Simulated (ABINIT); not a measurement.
A series of runs on SiO2 (Stishovite).

```
Si O
1.0
     4.17730    0.00000    0.00000
     0.00000    4.17730    0.00000
     0.00000    0.00000    2.66520
Si O
2 4
Direct
  0.00000 0.00000 0.00000
  0.50000 0.50000 0.50000
  0.30590 0.30590 0.00000
  0.19410 0.80590 0.50000
  0.69410 0.69410 0.00000
  0.80590 0.19410 0.50000
```

The cell and positions come from the Crystallography Open Database and are kept as given unless a step says otherwise.

One G0W0 run on LDA (4×4×4 mesh, 115 bands, screening to 130.6 eV, Godby-Needs plasmon pole) corrected all points of the mesh. The rows give the lowest empty level at some of them and its correction, each set counted from its own valence top. Program: ABINIT 10.8.3.

| k point | LDA level (eV) | correction (eV) |
| --- | --- | --- |
| Γ | 5.665 | 2.455 |
| (0.250, 0.250, 0.000) | 6.712 | 2.656 |
| (0.500, 0.500, 0.000) | 7.314 | 2.752 |
| (0.500, 0.250, 0.500) | 7.596 | 2.773 |
| (0.500, 0.500, 0.250) | 8.03 | 2.899 |
| (0.500, 0.000, 0.500) | 8.606 | 2.968 |
| (0.000, 0.000, 0.500) | 8.917 | 3.026 |

Q: Fit the values against the LDA level by a straight line and predict the withheld point, (0.250, 0.250, 0.250) (LDA level = 7.82). How good is the prediction?

Least squares: the means are x = 7.549 and y = 2.790 eV; Σ(x − x̄)(y − ȳ) = 1.315 and Σ(x − x̄)² = 7.529, so the slope is 0.1747.

correction: 1.471 +0.1747 x eV, with an r.m.s. residual of 0.015 eV. It predicts 2.837 eV; the run gave 2.842 eV, a miss of +0.005 eV, 1 % of the range of the series. The prediction is good.

A rigid shift has slope zero. Here the lowest empty band is stretched by 17.5 %, and over these points the correction spans 0.57 eV.

Limits: not at the basis limit; coarse k mesh.

Wall times in the study that this comes from, which may hold more runs than are used here (ABINIT, LDA, SiO2, 6 atoms, cutoff 36 Ha), all on 4 MPI ranks of Arm Neoverse V2, shared host:

| run | k-mesh | bands | screening cutoff | frequencies | wall time |
| --- | --- | --- | --- | --- | --- |
| SCF | 6×6×8 | – | – | – | 30 s |
| states at fixed density | 4×4×4 | 123 | – | – | 1.8 min |
| screening | 4×4×4 | 115 | 4.8 Ha | plasmon pole | 67 s |
| G0W0 self-energy | 4×4×4 | 115 | 4.8 Ha | plasmon pole | 5.6 min |

Each time is that of one step. Some steps read the files of earlier runs, which need not all be listed here.

[Paths, hosts, dates, memory and timing lines, banners, echoed tables and standing remarks are left out of the program output.]

[Logs are printed without paths, hosts, clocks, repeated set-up lines and the standing remarks that a program may print on its own settings, such as how far it seeks lower states.]

[Runs of the session that timed out or met a known fault of the program may be left out.]

[Hosts, paths, dates, database ids (printed as entryN), source tags and the programs' standing remarks are cut or masked in the printed files.]

[G0W0 gaps are taken among the corrected bands and points alone; a level outside them can change the order at an edge.]

[Where the unnamed code stands beside ABINIT at settings called matched, ABINIT's density can come from a denser mesh and the files from another edition; pairs whose starting gaps differed by over 0.03 eV were left out, so agreement reads better than it is.]
